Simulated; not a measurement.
**CdHSCl (model structure): what the settings do to the optical spectrum**

How far do the settings move the optical read-outs of CdHSCl (model structure)? The structure is a model built here, which may or may not match a known phase.

Calculated with an electronic-structure code; DFT, PBE, plane-wave PAW, default files, scalar-relativistic, independent-particle optical response without local fields.

**1. Starting point**

The cell holds 4 atoms: 1 Cd, 1 Cl, 1 S and 1 H. Its edges and angles: a = 4.040 Å, b = 4.040 Å, c = 31.394 Å, α = 90.0°, β = 90.0°, γ = 60.0°. All O replaced by S in a single layer of CdHClO. Vacuum lies along c. The height across the vacuum is the one that the program set for its solve, not the one typed.

Structure file:

```cif
data_structure
_symmetry_space_group_name_H-M 'P 1'
_symmetry_Int_Tables_number 1
_cell_length_a 4.0398
_cell_length_b 4.0398
_cell_length_c 31.3942
_cell_angle_alpha 90.000
_cell_angle_beta 90.000
_cell_angle_gamma 60.000
_cell_volume 443.72
loop_
_atom_site_label
_atom_site_type_symbol
_atom_site_fract_x
_atom_site_fract_y
_atom_site_fract_z
_atom_site_occupancy
Cd1 Cd 0.00000 0.00000 0.30834 1
Cl2 Cl 0.33333 0.33333 0.24921 1
S3 S 0.66667 0.66667 0.33754 1
H4 H 0.66667 0.66667 0.37016 1
```

**2. Relaxation**

Spectra hang on bond lengths, so the cell is first brought to its minimum.

This step: DFT, PBE, plane-wave PAW, default files, scalar-relativistic, relaxation.

File input.yaml:

```yaml
crystal:
  lattice:
    - [4.03982764, 0.0, 0.0]
    - [2.01991382, 3.49859336, 0.0]
    - [0.0, 0.0, 19.44460935]
  atoms:
    - { symbol: Cd, position: [0.0, 0.0, 0.49783089] }
    - { symbol: Cl, position: [0.33333333, 0.33333333, 0.402361] }
    - { symbol: S, position: [0.66666667, 0.66666667, 0.54497716] }
    - { symbol: H, position: [0.66666667, 0.66666667, 0.597639] }
  periodic: [true, true, false]
kpoints:
  mp_grid: { grid: [8, 8, 1] }
scf:
  occupations: { method: fermi_dirac, width: 0.05 }
hamiltonian:
  xc: pbe
  pseudopotentials: { kind: paw }
output:
  forces: true
  stress: true
relax:
  f_tol: 0.02
  max_steps: 50
  cell: {}
```

Run with:

```bash
dft run input.yaml --threads 4 --pin off --max-ram 8192MiB --backend cpu --events-out ev --progress --plain --runs-dir out
```

Numbers of over 12 decimals in the logs are rounded to 6 here.

Log:

```text
[...]
cell:  # Å, volume = 454.9397 Å³
    - [4.090598, 0.0, 0]
    - [2.045299, 3.542562, 0]
    - [0, 0, 31.394209]
  atoms:
    - { symbol: Cd, position: [3.047554420012341e-17, 2.949029909160572e-17, 0.296985] }
    - { symbol: Cl, position: [0.333333, 0.333333, 0.252157] }
    - { symbol: S, position: [0.666667, 0.666667, 0.336512] }
    - { symbol: H, position: [0.666667, 0.666667, 0.379599] }
[key lines of the parts left out:]
SCF converged after 7 iterations
Free energy (F): -10254.131198 eV
Fermi energy:    -4.762304 eV
P = ½ c Tr σ = 0.0135 N/m
```

It took 59 s on 4 threads of AMD EPYC 7R43, shared host; peak memory 0.73 GiB; 2.9 min of CPU time.

With the open boundary the program solves in a cell lengthened to 31.4 Å along the normal; volumes below are of that cell.

The steps of the relaxation:

| step | energy less that of the first step (eV) | largest force component (eV/Å) | volume (Å³) |
| --- | --- | --- | --- |
| 1 | 0.0000 | 20.4903 | 443.72 |
| 2 | -2.4208 | 6.6084 | 447.27 |
| 3 | -2.8645 | 2.9824 | 447.50 |
| 4 | -2.9706 | 0.9866 | 450.84 |
| 5 | -2.9884 | 0.2036 | 452.56 |
| 6 | -2.9906 | 0.0546 | 454.97 |
| 7 | -2.9907 | 0.0074 | 454.94 |
| 8* | -2.9914 | 0.0079 | 454.94 |

Relaxation steps marked * repeat the geometry before them on a plane-wave basis chosen anew for their cell, so energy and pressure can jump there.

Forces are held to the 6 operations that the run works with; a distortion that breaks them can't arise in this run.

| cell as run | before | after | change |
| --- | --- | --- | --- |
| a (Å) | 4.040 | 4.091 | +1.3 % |
| b (Å) | 4.040 | 4.091 | +1.3 % |

The atoms that moved most (Å, along periodic axes as changes of fractional coordinates times the final cell, across vacuum about the mean position):

| atom | dx | dy | dz | length |
| --- | --- | --- | --- | --- |
| Cd1 | 0.000 | 0.000 | -0.357 | 0.357 |
| H4 | 0.000 | 0.000 | 0.296 | 0.296 |
| Cl2 | 0.000 | 0.000 | 0.093 | 0.093 |
| S3 | 0.000 | 0.000 | -0.032 | 0.032 |

Final coordinates:

```xyz
4
Lattice="4.0906 0.0000 0.0000 2.0453 3.5426 0.0000 0.0000 0.0000 31.3942" Properties=species:S:1:pos:R:3
Cd    0.0000    0.0000    9.3236
Cl    2.0453    1.1809    7.9163
S     4.0906    2.3617   10.5645
H     4.0906    2.3617   11.9172
```

The relaxation ends with a largest force component of 0.0079 eV/Å.

**3. Spectrum**

The spectrum is a sum over vertical transitions between filled and empty bands at the fixed density, so many empty bands are needed.

This step: DFT, PBE, plane-wave PAW, default files, scalar-relativistic, independent-particle optical response without local fields.

File input.yaml:

```yaml
crystal:
  lattice:
    - [4.0905981301, 0.0, 0.0]
    - [2.045299065, 3.5425618973, 0.0]
    - [0.0, 0.0, 31.3942088493]
  atoms:
    - { symbol: Cd, position: [0.0, 0.0, 0.296984969] }
    - { symbol: Cl, position: [0.3333333333, 0.3333333333, 0.2521567381] }
    - { symbol: S, position: [0.6666666667, 0.6666666667, 0.3365118415] }
    - { symbol: H, position: [0.6666666667, 0.6666666667, 0.3795990557] }
  periodic: [true, true, false]
kpoints:
  mp_grid: { grid: [8, 8, 1] }
scf:
  occupations: { method: fixed }
hamiltonian:
  xc: pbe
  pseudopotentials: { kind: paw }
output:
  optics:
    e_range: [0, 15]
    de: 0.05
    sigma: 0.05
    nscf_kmesh: { grid: [13, 13, 1] }
    bands: { spectra_wanted_up_to: 15 }
```

Log:

```text
[...]
Crystal: 4 atoms, lattice volume = 454.940 Å³
Basis set: ecut = 420 eV, 8841 PW (Γ)
Bands: 21, of which v1, the nominal top of the filled ones, is band 17 counted from 1 (16 counted from 0)
[...]
k-points: 10 of 64 (time reversal used)
[...]
SCF 1 converged in 11 iterations: F = -10254.131247 eV  dr2 = 4.10e-12
[...]
SCF converged after 11 iterations
Free energy (F): -10254.131247 eV
[...]
Fermi energy:    -6.216003 eV
[...]
(head of the table of spectra)
# eps_inf(xx yy zz) = 1.649585 1.649585 1.555847
# eps_inf_bands = all
# eps_inf_summed_bands(xx yy zz) = 1.628315 1.628315 1.535355
# eps_inf_completed(xx yy zz) = 1.649585 1.649585 1.555847
# k_sum = mesh_cells
# eps2_relative_error = 0.0012
# eps_inf_relative_error = 0.0049
# f_sum_n_eff(xx yy zz) = 15.849400 15.849400 16.151150 of n_electrons = 34.000000
# f_sum_n_eff_momentum_only(xx yy zz) = 17.666275 17.666275 17.972280
# n_bands = 85
# n_bands_set_by = photon_energy
# valid_up_to_ev = 20.413341
# evaluated_top_ev = 123.500000
# all_electron_strengths = true
# band_completion = completed
# lanczos_steps = 6
# wanted_up_to_ev = 15.000000
# change_inside_cells = 0.0002 (estimated)
```

Elapsed: 2.7 min, on 4 threads; peak memory 1.6 GiB; 9.1 min of CPU time.

Read-outs, printed or worked out from the files:

| Property | Result |
| --- | --- |
| static polarisability along x | 1.623 Å |
| onset (0.5 % absorbance, or the direct gap if higher) | 2.812 eV |
| strongest absorbance peak | 5.712 eV |
| peak absorbance | 16.85 % |
| least direct gap on the mesh | 2.802 eV |
| bands summed | 85 |
| spectra valid up to | 20.41 eV |
| program's estimate of the k-sum error in Im epsilon | 0.12 % |
| electrons in the f-sum | 15.85 |

The absorbance of the free sheet, E ∥ x or y has structure finer than the step of the table below, so its rows give means over 0.5 eV, whole bins alone (the curve runs from 0 to 15 eV). Peaks (eV: height): 5.70: 16.7, 6.50: 12.6, 7.10: 9.47, 7.60: 9.63, 8.90: 11.1, 10.10: 9.78, 10.90: 9.93.

The absorbance of the free sheet, E ∥ x or y by photon energy; means over each step:

| photon energy (eV) | absorbance of the free sheet, E ∥ x or y (%) |
| --- | --- |
| 2.0 | 0 |
| 2.5 | 0.00318 |
| 3.0 | 0.698 |
| 3.5 | 0.684 |
| 4.0 | 2.90 |
| 4.5 | 3.73 |
| 5.0 | 5.96 |
| 5.5 | 9.17 |
| 6.0 | 9.92 |
| 6.5 | 9.86 |
| 7.0 | 7.81 |
| 7.5 | 7.83 |
| 8.0 | 7.62 |
| 8.5 | 8.18 |
| 9.0 | 7.96 |
| 9.5 | 8.07 |
| 10.0 | 7.24 |
| 10.5 | 7.79 |
| 11.0 | 7.74 |
| 11.5 | 6.96 |
| 12.0 | 6.60 |
| 12.5 | 5.94 |
| 13.0 | 6.53 |
| 13.5 | 6.23 |
| 14.0 | 4.94 |
| 14.5 | 4.65 |

**4. Uniaxial strain, x -4.0 %**

How does the response follow a deformation of the cell?

Edit input.yaml of step 3 so:

```diff
@@ -2,4 +2,4 @@
   lattice:
-    - [4.0905981301, 0.0, 0.0]
-    - [2.045299065, 3.5425618973, 0.0]
+    - [3.9269742049, 0.0, 0.0]
+    - [1.9634871024, 3.5425618973, 0.0]
     - [0.0, 0.0, 31.3942088493]
@@ -23,3 +23,3 @@
     sigma: 0.05
-    nscf_kmesh: { grid: [13, 13, 1] }
+    nscf_kmesh: { grid: [14, 14, 1] }
     bands: { spectra_wanted_up_to: 15 }
```

Log:

```text
[...]
Crystal: 4 atoms, lattice volume = 436.742 Å³
Basis set: ecut = 420 eV, 8577 PW (Γ)
Bands: 21, of which v1, the nominal top of the filled ones, is band 17 counted from 1 (16 counted from 0)
[...]
k-points: 21 of 64 (time reversal used)
[...]
SCF 1 converged in 11 iterations: F = -10254.099526 eV  dr2 = 5.51e-12
[...]
SCF converged after 11 iterations
Free energy (F): -10254.099526 eV
[...]
Fermi energy:    -6.017468 eV
[...]
(head of the table of spectra)
# eps_inf(xx yy zz) = 1.646597 1.651935 1.571099
# eps_inf_bands = all
# eps_inf_summed_bands(xx yy zz) = 1.624945 1.630146 1.550079
# eps_inf_completed(xx yy zz) = 1.646597 1.651935 1.571099
# k_sum = mesh_cells
# eps2_relative_error = 0.0009
# eps_inf_relative_error = 0.0049
# f_sum_n_eff(xx yy zz) = 15.973364 15.940764 16.234710 of n_electrons = 34.000000
# f_sum_n_eff_momentum_only(xx yy zz) = 17.758859 17.729030 18.049880
# n_bands = 84
# n_bands_set_by = photon_energy
# valid_up_to_ev = 20.496736
# evaluated_top_ev = 123.700000
# all_electron_strengths = true
# band_completion = completed
# lanczos_steps = 6
# wanted_up_to_ev = 15.000000
# change_inside_cells = 0.0002 (estimated)
```

The job ended after 3.4 min (4 threads; peak memory 2.2 GiB).

Numbers from this step:

```
static polarisability along x                         : 1.615 Å
onset (0.5 % absorbance, or the direct gap if higher) : 2.844 eV
strongest absorbance peak                             : 5.922 eV
peak absorbance                                       : 16.38 %
least direct gap on the mesh                          : 2.809 eV
bands summed                                          : 84
spectra valid up to                                   : 20.50 eV
program's estimate of the k-sum error in Im epsilon   : 0.09 %
electrons in the f-sum                                : 15.97
```

The atoms keep their fractional positions in the strained cell; they aren't relaxed.

The static polarisability stays at 1.62 Å, the least direct gap goes from 2.80 to 2.81 eV, the onset goes from 2.81 to 2.84 eV and the strongest peak goes from 5.71 to 5.92 eV, at 1.3 times the base run's time.

**5. What came out**

```yaml
static_polarisability_along_x: 1.62 Å
onset_0p5_absorbance_or_the_direct_gap_if_higher: 2.81 eV
strongest_absorbance_peak: 5.71 eV
peak_absorbance: 16.8 %
```

**Reading.** The static polarisability changes by under 1 % in “uniaxial strain, x -4.0 %”. In the base run the highest peak of the absorbance is 16.8 % of normally incident light, at 5.71 eV (E ∥ x, up to 15 eV). Excitons and phonon-assisted transitions are missing, and so are local fields; PBE gaps are as a rule too small, which pulls the onset down and the polarisability up. In the base run ε includes the program's bounded estimate of what the bands above those summed add. In the base run the cell is 31.4 Å high, and the in-plane polarisability is (ε − 1) times that height over 4π; a run in another cell uses its own height. Besides steps told in other documents, this task had 1 step that ran out of time; those not told in a step above aren't shown.

[Logs are printed without paths, hosts, clocks, repeated set-up lines and the standing remarks that a program may print on its own settings, such as how far it seeks lower states.]

[Hosts, paths, dates, database ids (printed as entryN), source tags and the programs' standing remarks are cut or masked in the printed files.]
